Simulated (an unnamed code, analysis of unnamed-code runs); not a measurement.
# YPO4 (I4_1/amd): V_O, q = +1, part 2 of 2

Wanted: the geometry of V_O at charge +1 in YPO4 (I4_1/amd), and the states that it brings. We take a cell of 48 host atoms with 1 O taken out.

unnamed code; plane-wave PAW DFT, r2SCAN; relaxation and single points of a defect supercell at fixed charge in a uniform background.

So far: The starting structure; Geometry, r2SCAN.

## (2) Geometry, r2SCAN (continued)

Level of this step: plane-wave PAW DFT, r2SCAN; relaxation of all atoms of a defect supercell at fixed charge in a uniform background (unnamed code).

Relaxation path:

```
step  energy less that of the first step (eV)  largest force component (eV/Å)
   1                                   0.0000                          3.1360
   2                                  -0.6211                          1.6845
   3                                  -0.9702                          0.5843
   4                                  -0.9891                          0.1330
   5                                  -0.9915                          0.0151
   6                                  -0.9916                          0.0041
```

The atoms that moved most (Å, from the sites as typed, ahead of the random displacement, the mean shift of all atoms taken out):

```
atom      dx      dy      dz  length
  Y7  -0.077   0.000  -0.087   0.116
  Y3   0.111   0.000  -0.030   0.114
 O31  -0.093  -0.012  -0.054   0.108
 O19  -0.093   0.012  -0.054   0.108
 P12  -0.081   0.000   0.059   0.100
 O30   0.064   0.051   0.037   0.090
 O20   0.064  -0.051   0.037   0.090
 P16  -0.065   0.000  -0.036   0.075
```

The largest force component ends at 0.0041 eV/Å, within the tolerance of 0.01 eV/Å. The energy fell by 0.99 eV, counted from the randomly displaced start.

Neighbours of the ideal centre at the end:

```
atom  distance (Å)
 P12         1.639
 O27         2.379
  Y3         2.429
  Y7         2.496
 O36         2.604
 O43         2.609
 O33         2.743
 O31         2.857
 O19         2.861
 O20         2.875
 O30         2.882
```

## (3) Single point on the relaxed structure

This run also reports how far each state near the gap is spread, and the spin density at the nuclei.

qp1_M1.point/input.yaml reads:

```yaml
crystal:
  checkpoint: "../qp1_M1.relax_smeared.run"
  host: checkpoint
total_charge: 1
basis:
  ecutwfc: 500
  xc_grid: 2
hamiltonian:
  xc: r2scan
kpoints:
  mp_grid: { grid: [1, 1, 1] }
magnetization:
  spin_polarized: true
  initial_magnetization: 1
  spin_locking: { lock_magnetization: hard }
scf:
  occupations: { method: fermi_dirac, width: 0.01 }
  max_iter: 80
output:
  forces: true
  eigenvalues: true
  charged_corrections:
    epsilon: [3.21, 3.21, 3.63]
    static_epsilon: [8.66, 8.66, 9.87]
    defect_position: [0.708029, 0.382677, 0.291971]
  eigenstates: { localisation: true }
  populations: true
  efg: {}
  band_densities: [{ bands: [v1, v1] }, { bands: [c1, c1] }]
  write_density: true
  write_potential: true
  volumetric_format: npy
  elf: true
checkpoint:
  read: "../qp1_M1.relax_smeared.run"
  write: "../qp1_M1.point.run"
  compress: false
  write_wavefunctions: false
  write_every: 100000
```

Started as:

```sh
> dft run input.yaml --threads 4 --pin off --max-ram 7536MiB --backend cpu --events-out ev --progress --plain --runs-dir out
```

Numbers of over 12 decimals in the logs are rounded to 6 here.

The program printed:

```text
[...]
crystal.checkpoint: the structure is that of <dir>, a `relax` run, at its step 6: its result, under r2scan at a charge of 1 e; 47 atoms read, 0 with a starting moment; crystal.structure_sha256 for this input is
Y: output.efg is read without spin–orbit coupling, which moves field gradients at and beside such atoms by some per cent and up to a factor of two; PAW files take it under magnetization.noncollinear and magnetization.spin_orbit
[...]
Crystal: 47 atoms, lattice volume = 574.420 Å³
Basis set: ecut = 500 eV, 14653 PW (Γ), exchange–correlation on 144×144×144 points (8 copies of the dense FFT grid, shifted against one another)
Bands: 204, of which v1, the nominal top of the filled ones, is band 157 counted from 1 (156 counted from 0)
Symmetry: 1 space group operations
[...]
k-points: 1
[...]
Stability of the state it starts from, as read at its close in the collinear treatment: not read, because the mixer in use, unlike msr1, does not test its closes by its own steps (another_mixer); its run was given moments
Starting moments: Σ|m| = 1 μB on 47 of 47 sites; this step starts from the density that it was given
[...]
SCF iter   1: F=—  HF=-54658.227931 eV  |F-HF|=—  |Δ(HF+E_count)|=         —  Δρ=9.72e-7 (↑9.72e-7 ↓9.60e-7)  dr2=1.24e-8  dr2_τ=3.36e-10  dr2_m=7.98e-11  M=1.000 μB ∫|m|=1.086 μB  β_m=1.20  ethr=1.25e-11  ⟨swp⟩=4.5  Hψ=1002  notcnv=0
[...]
spin=Collinear: Resta preconditioning applied to the charge; magnetization (m = ρ↑ − ρ↓) channel mixes plain (no charge-response kernel on spin).
SCF iter   2: F=-54658.227931 eV  HF=-54658.227931 eV  |F-HF|=6.29e-9  |Δ(HF+E_count)|=   4.60e-9  Δρ=7.17e-7 (↑7.17e-7 ↓7.15e-7)  dr2=7.37e-9  dr2_τ=1.74e-10  dr2_m=5.01e-12  M=1.000 μB ∫|m|=1.086 μB  ethr=3.96e-12  ⟨swp⟩=8.0  Hψ=1953  notcnv=0
SCF 1 converged in 2 iterations: F = -54658.227931 eV  dr2 = 7.37e-9
[...]
this state was not tested for a lower state beside it, because the mixer in use, unlike msr1, does not test its closes by its own steps (another_mixer; see scf.mixing.algorithm and scf.lower_state_search)
SCF converged after 2 iterations
Magnetization: 1.0000 μB (157.0000 up, 156.0000 down)
Absolute magnetization: 1.0927 μB (∫|ρ↑−ρ↓|, with the PAW one-centre terms)
[...]
Per-site moments (μB) at R_I (Å): [(0.00424257, 0.939497), (0.000543435, 0.947997), (0.00279229, 0.915163), [... 44 left out ...]
Free energy (F): -54658.227931 eV
[...]
Internal energy: -54658.227931 eV  (E = F + TS)
E sigma→0 (E₀):  -54658.227931 eV
Fermi energy:    8.009664 (↑ 9.557144, ↓ 7.631205) eV
[...]
--- Forces (eV/Å), atoms counted from 1 ---
  atom   1  Y     -0.00102554     0.00023977    -0.00050856
  atom   2  Y      0.00054701     0.00019548     0.00067918
  atom   3  Y      0.00135794     0.00033634    -0.00019518
  [... 3 atoms left out ...]
  atom   7  Y      0.00177391    -0.00006689    -0.00170895
  [... 4 atoms left out ...]
  atom  12  P      0.00276823     0.00011041     0.00004188
  [... 6 atoms left out ...]
  atom  19  O     -0.00117858    -0.00105730    -0.00074561
  atom  20  O     -0.00017451     0.00020836     0.00052924
  [... 6 atoms left out ...]
  atom  27  O     -0.00166414    -0.00037638     0.00035111
  [... 3 atoms left out ...]
  atom  31  O     -0.00097333     0.00094128    -0.00084779
  [... 1 atom left out ...]
  atom  33  O      0.00021372     0.00000112    -0.00025114
  [... 2 atoms left out ...]
  atom  36  O     -0.00040027     0.00044929     0.00008654
  [... 6 atoms left out ...]
  atom  43  O     -0.00048362    -0.00016464    -0.00006248
  [... 4 atoms left out ...]
  max |Σ_I F_I| component: 1.24e-3 eV/Å
--- PAW observables at the nuclei: V_zz in 10²¹ V/m², potentials from the cell's mean, atoms counted from 1 ---
  [... 4 lines on atoms farther from the defect left out ...]
  atom   3  Y  V_zz =   +11.861165   η = 0.5038   by run symmetry: allowed
            electrostatic potential = -5713.105319 V   contact ρ = 443556.102470 e/Å³   contact ρ_s (e/Å³): all electrons +0.181071, valence +0.176612
  [... 6 lines on atoms farther from the defect left out ...]
  atom   7  Y  V_zz =    +7.055890   η = 0.1171   by run symmetry: allowed
[...]
atom  12  P  V_zz =    -0.813673   η = 0.3767   by run symmetry: allowed
[...]
atom  19  O  V_zz =    +8.490428   η = 0.0466   by run symmetry: allowed
[...]
atom  20  O  V_zz =    +8.893754   η = 0.2386   by run symmetry: allowed
[...]
atom  27  O  V_zz =    +8.732675   η = 0.5819   by run symmetry: allowed
[...]
atom  31  O  V_zz =    +8.490418   η = 0.0466   by run symmetry: allowed
[...]
atom  33  O  V_zz =    +9.580376   η = 0.2546   by run symmetry: allowed
[...]
atom  36  O  V_zz =    +8.756767   η = 0.2603   by run symmetry: allowed
[...]
atom  43  O  V_zz =    +8.756771   η = 0.2603   by run symmetry: allowed
[...]
F Makov-Payne    = n/a  (the rows are of the electrons' constant alone; dft place-levels tells what screens the charge)
[...]
--- Band table (eV) ---
[...]
--- Löwdin populations: 47 sites ---
  site symbol       q [e]    m [muB]
     0      Y      9.6469     0.0148
     1      Y      9.6549     0.0041
     2      Y      9.6460     0.0413
  [... 3 atoms left out ...]
     6      Y      9.6676     0.0353
  [... 4 atoms left out ...]
    11      P      3.1911     0.4831
  [... 6 atoms left out ...]
    18      O      6.7744     0.0051
    19      O      6.7801     0.0047
  [... 6 atoms left out ...]
    26      O      6.7245     0.1118
  [... 3 atoms left out ...]
    30      O      6.7744     0.0051
  [... 1 atom left out ...]
    32      O      6.7803     0.0010
  [... 2 atoms left out ...]
    35      O      6.7281     0.1032
  [... 6 atoms left out ...]
    42      O      6.7280     0.1032
  [... 4 atoms left out ...]
  spilling = 0.010985 (of n_electrons = 313.000000)
--- Band densities, each state counted as filled ---
  window                                       electrons  max residual (eV)  cut levels
  bands: [v1, v1]                    1.000000 + 1.000000             4.2e-5           0
  bands: [c1, c1]                    1.000000 + 1.000000             2.9e-5           0
```

It took 20 s on 4 threads of Intel Xeon Platinum 8259CL at 2.50GHz (Skylake/Cascade Lake), shared host; peak memory 1.5 GiB; 71 s of CPU time.

States next to the filling edge at the first k-point, on the run's own zero (eigenstates.tsv). The participation number counts the atoms that a state is spread over, of 47; bands count from 0.

```
spin  band  energy (eV)  occupation  participation  largest share on  share
down   150        5.717        1.00           18.2               O22   0.09
down   151        5.720        1.00           16.9               O24   0.11
down   152        5.758        1.00           18.4               O24   0.09
down   153        5.854        1.00           10.1               O18   0.13
down   154        5.910        1.00            9.9               O24   0.11
down   155        6.185        1.00           28.2               O32   0.05
down   156        9.077        0.00            4.3               P12   0.44
down   157       12.505        0.00            6.8                Y3   0.25
down   158       12.691        0.00            7.5                Y7   0.28
down   159       12.897        0.00            7.4                Y3   0.32
down   160       12.954        0.00           22.5                Y7   0.13
  up   151        5.716        1.00           18.3               O40   0.09
  up   152        5.754        1.00           18.2               O24   0.09
  up   153        5.840        1.00           10.3               O18   0.13
  up   154        5.909        1.00            9.9               O24   0.11
  up   155        6.180        1.00           28.0               O32   0.05
  up   156        6.942        1.00            4.4               P12   0.41
  up   157       12.172        0.00            6.3                Y3   0.27
  up   158       12.630        0.00            8.5                Y7   0.26
  up   159       12.890        0.00            6.9                Y3   0.34
  up   160       12.914        0.00           18.5                Y7   0.17
  up   161       13.014        0.00            7.7                Y5   0.27
```

Under r2SCAN at the zone centre alone, the highest filled state is spin up, spread over 4 of 47 atoms, and the lowest empty one, 2.13 eV above it, is spin down, spread over 4 of 47 atoms.

Löwdin populations of the atoms near the centre, and their excess over far atoms of the same element, which can also hold differences between inequivalent host sites (the log counts sites from 0):

```
atom  distance from the centre (Å)  electrons  excess
 P12                          1.64      3.191   0.435
 O27                          2.38      6.724  -0.045
  Y3                          2.43      9.646  -0.008
  Y7                          2.50      9.668   0.014
 O36                          2.60      6.728  -0.042
 O43                          2.61      6.728  -0.042
 O33                          2.74      6.780   0.010
 O31                          2.86      6.774   0.005
```

The largest moments in the atoms' spheres: O27 0.10, O43 0.09, O36 0.09, P12 0.08, O31 0.00, O19 0.00 μB.

Isotropic hyperfine couplings from the contact spin densities (Fermi contact term with core polarisation, no dipolar part), the largest:

```
atom  isotope  distance from the centre (Å)  contact spin density (e/Å³)  A (MHz)
 P12      31P                          1.64                         5.73   1537.0
 O27      17O                          2.38                        0.606    -54.4
 O43      17O                          2.61                        0.509    -45.7
 O36      17O                          2.60                        0.509    -45.7
  Y1      89Y                          4.73                        0.338    -11.0
 P10      31P                          5.22                       0.0228      6.1
  Y3      89Y                          2.43                        0.181     -5.9
  Y5      89Y                          4.17                        0.146     -4.8
 O33      17O                          2.74                       0.0442     -4.0
 P14      31P                          4.18                       0.0146      3.9
```

Spin density in the ac plane at fractional y = 0.383, through the centre, with atoms of Y and P and O within 0.45 Å of it.

Ten even steps from '0' (-0.01 e/Å³) to '9' (0.45 e/Å³), each cell a mean:
```
00000000000000000000000000
00000000000000000000000000
00000000000000000000000000
00000000000000000000000000
00000000000000000000000000
00000000000000000000000000
00000000000000000000000000
00000000000000000000000000
00000000000000000000000000
00000000000000000000000000
00000000000000000000000000
00000000000000000000000000
00000000000000000000000000
00000000000000000000000000
00000000000000000000000000
00000000000000000000000000
00000000000000000111100000
00000000000000000123331000
00000000000000000024774000
31000000000000000013796101
52000000000000000001242001
11210000000000000000000000
00110000000000000000000000
00000000000000000000000000
```
Columns run along a (9.2 Å), rows up along c (9.8 Å). Atoms in or near the plane, at fractional coordinates: Y at (0.87, 0.63), P at (0.89, 0.11), O at (0.51, 0.17), O at (0.05, 0.13), O at (0.24, 0.76).

ELF in the ac plane at fractional y = 0.383, through the centre, with atoms of Y and P and O within 0.45 Å of it. It is the smooth field of the valence electrons, not physical close to the nuclei.

Ten even steps from '0' (0.01) to '9' (0.98), each cell a mean:
```
10110000134321123210000122
00000000001100135654100001
00135652000000025776410000
00157887400000002577520000
10147778730013210233210001
43126756861036653000121003
56423677762026887302677412
36532356641003788623888851
13442122210011367732785685
20111001111134224530387688
20000000233135520110037888
11331000134313430000001454
14776300013321221000000000
15788740001110000000000000
03688862000000000000000000
00357763000000001354200000
00012331002321002689741000
31001210025765201699984234
76202431026888630279997557
78720332015777762037996567
55761011102676774003540158
76784001221268875101220017
67886102564226653100122113
34565101455422321000001333
```
Columns run along a (9.2 Å), rows up along c (9.8 Å). Atoms in or near the plane, at fractional coordinates: Y at (0.87, 0.63), P at (0.89, 0.11), O at (0.51, 0.17), O at (0.05, 0.13), O at (0.24, 0.76).

Electrostatic potential energy in the ac plane at fractional y = 0.383, through the centre, with atoms of Y and P and O within 0.45 Å of it. With pseudopotentials it is smooth inside the atoms' cores, unlike the true potential.

Ten even steps from '_' (-41 eV) to '@' (14 eV), each cell a mean:
```
%%@@@@@@@@@@@@@@@@@@@@@@@@%%%%%%%%@@@@@@@@@@@@@@%%%%
@@@@@@@@@@@@@@@@@@@@@@@@@@@@@@@@@@@@@@@@@@@@@@@@@@@@
@@@@@@@@@@@@@@@@@@@@@@@@@@@@@@@@@@@@@@@@@@@@@@@@@@@@
@@@@@@@@%%**##@@@@@@@@@@@@@@@@@@@@@@@@@@@@@@@@@@@@@@
@@@@@@@@##::..==@@@@@@@@@@@@@@@@@@@@@@@@@@@@@@@@@@@@
@@@@@@@@%%--__..**@@@@@@@@@@@@@@@@@@%%%%####%%%%@@@@
@@@@@@@@%%##==--++@@@@@@@@@@%%%%@@@@%%##==----**%%@@
@@@@@@@@%%%%####%%%%%%%%%%%%%%####@@%%**::____..==%%
%%@@@@@@@@%%%%%%%%%%%%######%%%%%%@@@@##--______..++
##@@@@@@@@@@@@@@@@%%%%##****##%%%%@@@@%%**::______::
##%%@@@@@@@@@@@@@@@@%%%%**++++##%%@@@@@@%%**--..__--
##%%@@@@@@@@@@@@@@@@@@%%##****##%%%%@@@@@@%%##**++**
%%@@@@@@@@@@@@@@@@@@@@@@%%%%####%%%%@@@@@@@@@@%%%%%%
@@@@%%**##@@@@@@@@@@@@@@@@@@%%%%%%%%@@@@@@@@@@@@@@@@
@@@@%%**++%%@@@@@@@@@@@@@@@@@@@@%%@@@@@@@@@@@@@@@@@@
@@@@@@%%##%%@@@@@@@@@@@@@@@@@@@@@@@@@@@@@@@@@@@@@@@@
@@@@@@%%%%%%%%@@@@@@@@@@@@@@@@@@@@@@@@@@@@@@@@@@@@@@
@@@@%%%%######%%@@@@@@@@@@@@@@@@@@@@@@@@%%%%@@@@@@@@
%%@@@@%%##****##%%@@@@##**##@@@@@@@@@@%%##****%%@@%%
--++%%%%%%****##%%%%%%**::::**@@@@@@@@%%++....--**++
____--%%%%%%####%%%%%%##--..--%%@@@@@@%%**______..--
::__..**@@@@%%%%%%%%%%%%##====##@@@@@@@@##--______::
****++##@@@@@@@@@@@@@@%%##**##%%@@@@@@@@@@##--____::
##%%@@@@@@@@@@@@@@@@@@@@%%######%%@@@@@@@@@@%%**++**
```
Columns run along a (9.2 Å; values clipped at the 3rd and 97th percentile), rows up along c (9.8 Å). Atoms in or near the plane, at fractional coordinates: Y at (0.87, 0.63), P at (0.89, 0.11), O at (0.51, 0.17), O at (0.05, 0.13), O at (0.24, 0.76).

From the caveats of place-levels on the r2SCAN run of this state at the zone centre alone, each cut to its opening words:

- charge +1 (1 μB): its only k-point is the zone centre, where a defect's energies can be off by tenths of an eV or more
- charge +1 (1 μB): its alignment with the host at atomic sites is doubtful: the mean over the far sites moves by +0.0550 eV from their farther parts to their nearer, more than [...]
- charge +1 (1 μB): its displacements don't fall off away from the defect: farther atoms stand 0.023 Å off the host's places
- charge +1 (1 μB): flagged: stability check not made

## (4) Results

| Item | Value |
| --- | --- |
| charge | +1 |
| total moment | 1.00 μB, locked in the input |
| energy gained in the first finished relaxation of this state as set up | 0.99 eV, from the randomly displaced start |
| largest displacement from the ideal sites | 0.12 Å |
| atoms nearest to the centre | P 1.64, O 2.38, Y 2.43, Y 2.50, O 2.60, O 2.61 Å |
| correction by place-levels, image charge and alignment (r2SCAN) | 0.16 eV |
| highest filled state at the first k-point | spin up, spread over 4 of 47 atoms |
| lowest empty state at the first k-point | 2.13 eV above it, spin down, spread over 4 of 47 atoms |
| largest contact hyperfine coupling | 1537 MHz (31P, P12) |

**Reading.** At charge +1 the cell relaxes by 0.99 eV from its start (a figure that depends in part on that start) in its first finished relaxation; after the last one (r2SCAN) atoms stand up to 0.12 Å from the ideal sites; at the first k-point the highest filled state is spread over 4 of 47 atoms and the lowest empty one lies 2.13 eV above it. place-levels (r2SCAN) holds charge +1 at 1 μB, and puts (+1/0) at 1.64 eV above the valence top, with a gap of 6.59 eV. The energy fell by 0.992 eV from the randomly displaced start; against the sites as typed, Y7 ends farthest off, by 0.12 Å, once the mean shift is taken out. Against a neutral run at the same places, place-levels reads the difference in charge as narrow (0.71 Å where it is widest against the cell, wide from 1.31 Å); the carrier so read can be that of either run. What this leaves open: sampling at the zone centre alone can move energies of charged and open-shell states by tenths of an eV or more in cells of this size; r2SCAN makes the gap too small and tends to spread out bound carriers.

[Logs are printed without paths, hosts, clocks, repeated set-up lines and the standing remarks that a program may print on its own settings, such as how far it seeks lower states.]

[Hosts, paths, dates, database ids (printed as entryN), source tags and the programs' standing remarks are cut or masked in the printed files.]

[A defect's name tells the site on which it was built; relaxed atoms can leave that site.]

[For some hosts the program warned that the k-mesh of the response run may be too coarse for force constants and the static dielectric constant; such warnings are not shown here.]
